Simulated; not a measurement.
Related calculations, starting from Bi2Te2Se (layers cut from the bulk crystal).

The cell holds 5 atoms: 2 Te, 2 Bi and 1 Se. Its edges and angles: a = 4.271 Å, b = 4.271 Å, c = 37.700 Å, α = 90.0°, β = 90.0°, γ = 120.0°. It derives from Bi2Te2Se. Vacuum lies along c.

```xyz
5
Lattice="4.2709 0.0000 0.0000 -2.1354 3.6987 0.0000 0.0000 0.0000 37.7000" Properties=species:S:1:pos:R:3
Te    0.0000    1.6244   15.2166
Bi    2.1354    0.3915   16.9996
Se    2.1354    2.8573   18.8500
Bi    0.0000    1.6244   20.7004
Te    2.1354    0.3915   22.4834
```

The structure was relaxed with PBE-D3(BJ). The runs that relaxed it are not among those shown. Spin-orbit coupling is left out unless a run names it.

G0W0 on PBE, 6×6×1 mesh, PAW set soft_1 files, bands and screening cutoff raised together. Program: an electronic-structure code.

```
                run  1000 / bands  G0W0 gap (eV)
1340 bands, 97.5 eV        0.7463          1.594
   368 bands, 39 eV         2.717          1.490
 155 bands, 19.5 eV         6.452          1.454
```

Q: Fit the values against 1000 / bands by a straight line and predict the withheld run, 747 bands, 65 eV (1000 / bands = 1.339). How good is the prediction?

Least squares: the means are x = 3.305 and y = 1.513 eV; Σ(x − x̄)(y − ȳ) = -0.3793 and Σ(x − x̄)² = 16.79, so the slope is -0.02259.

G0W0: 1.587 −0.0226 x eV, with an r.m.s. residual of 0.026 eV. It predicts 1.557 eV; the run gave 1.562 eV, a miss of +0.005 eV, 4 % of the range of the series. The miss is well under the scatter of the fit, which is partly luck.

With all rows in place the slope between neighbours lies between -0.05372 and -0.009651, so the series is no line and its intercept is not to be trusted; the two rows nearest to it give 1.634 eV.

Limits: not at the basis limit; coarse mesh for a sheet; no spin-orbit coupling.

Measured cost of this study's runs, whether or not they are used above (G0W0, PBE, Bi2Te2Se, 5 atoms, k-mesh 6×6×1, cutoff 420 eV, contour deformation), all on 4 threads of Intel Xeon 6975P-C (Granite Rapids), shared host:

| empty bands | screening cutoff | wall time |
| --- | --- | --- |
| 708 | 65 eV | 5.5 min |
| 116 | 19.5 eV | 42 s |
| 329 | 39 eV | 93 s |
| 1301 | 97.5 eV | 22 min |

[Paths, hosts, dates, memory and timing lines, banners, echoed tables and standing remarks are left out of the program output.]

[Logs are printed without paths, hosts, clocks, repeated set-up lines and the standing remarks that a program may print on its own settings, such as how far it seeks lower states.]

[Runs of the session that timed out or met a known fault of the program may be left out.]

[Cells called generated may have been cut or substituted from an entry of the Crystallography Open Database or the Materials Project.]

[Hosts, paths, dates, database ids (printed as entryN), source tags and the programs' standing remarks are cut or masked in the printed files.]
